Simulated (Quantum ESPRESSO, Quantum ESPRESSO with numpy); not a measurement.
## BAs: pressure against V/V0, fitted and tested on a withheld row

System: BAs, 1 B and 1 As in the cell, space group F-43m. Cell as run: a = 3.400, b = 3.400, c = 3.400 Å, angles 60.0, 60.0, 60.0°, 2 atoms. From the study “BAs: band edges against volume”.

Method: DFT PBE, scalar-relativistic, plane waves, PseudoDojo norm-conserving pseudopotentials, table sr-pbe-0.4.1-standard (Quantum ESPRESSO 7.5). Settings shared by all rows: cutoff 84 Ry, 8×8×8 k-mesh. A parabola through the 5 volumes nearest rest with the conduction minimum at Γ–X gives dE_g/dlnV = 0.96 eV at V/V0 = 1, and the pressures give a bulk modulus of 132 GPa there, so the gap moves by -7 meV/GPa. Semilocal functionals usually give gaps that are too small, and light masses that are too light along with them. Spin–orbit coupling is left out, which can shift and split bands of the heavier elements.

Symmetry fixes shape and sites; hole masses are thermal values and scatter by a few per cent.

Computed values, one withheld:

```csv
V/V0,pressure (GPa)
0.88,21.82
0.91,15.05
0.94,9.25
0.96,5.86
0.98,2.79
1,0.02
1.02,?
1.04,-4.73
1.06,-6.77
```

**Question.** Fit the rows given and predict the pressure at V/V0 = 1.02.

**Law.** The bulk modulus is B = −dP/d ln V, and it changes with volume, so the pressure is fitted as a parabola in u = ln(V/0.98). In symbols, P = c0 + c1 u + c2 u², with pressure in GPa.

**Fit.** Least squares on 8 rows gives c0 = 2.7618, c1 = -144.366 and c2 = 299.624.

| V/V0 | u | computed | fit | computed − fit |
| --- | --- | --- | --- | --- |
| 0.88 | -0.10763 | 21.82 | 21.771 | 0.049 |
| 0.91 | -0.074108 | 15.05 | 15.106 | -0.056 |
| 0.94 | -0.041673 | 9.25 | 9.298 | -0.048 |
| 0.96 | -0.020619 | 5.86 | 5.866 | -0.006 |
| 0.98 | 0 | 2.79 | 2.762 | 0.028 |
| 1 | 0.020203 | 0.02 | -0.032 | 0.052 |
| 1.04 | 0.059423 | -4.73 | -4.759 | 0.029 |
| 1.06 | 0.078472 | -6.77 | -6.722 | -0.048 |

At V = 0.98, where u = 0, the slope gives B = −dP/d ln V = 144 GPa. The fit crosses zero pressure at u = 0.02, V = 0.9998.

**Prediction.** At V/V0 = 1.02, u = 0.040005, so the law predicts -2.534 GPa. The computed value is -2.48 GPa, 0.054 above the prediction. The row lies between fitted rows, so this is an interpolation. The miss is 1.3 times the rms residual of the fit, 0.043.

Measured cost of this study's runs, whether or not they are used above (Quantum ESPRESSO's pw.x, PBE, BAs, 2 atoms, cutoff 84 Ry), all on 4 MPI ranks of AMD EPYC 7B13 (Zen 3), shared host:

| run | k-mesh | dense mesh | runs | wall time |
| --- | --- | --- | --- | --- |
| SCF | 6×6×6 | – | 1 | 2.9 s |
| cell relaxation | 8×8×8 | – | 1 | 15 s |
| SCF | 8×8×8 | – | 10 | 3.8 to 5 s each |
| states at fixed density | 16×16×16 | 16×16×16 | 9 | 8.5 to 11 s each |
| bands at fixed density | – | – | 31 | 2.6 to 10 s each |

Each time is that of one step. Some steps read the files of earlier runs, which need not all be listed here.

[Launcher and loader lines and one remark on files are left out of these logs.]

[Logs are printed without paths, hosts, clocks, repeated set-up lines and the standing remarks that a program may print on its own settings, such as how far it seeks lower states.]

[Hosts, paths, dates, database ids (printed as entryN), source tags and the programs' standing remarks are cut or masked in the printed files.]
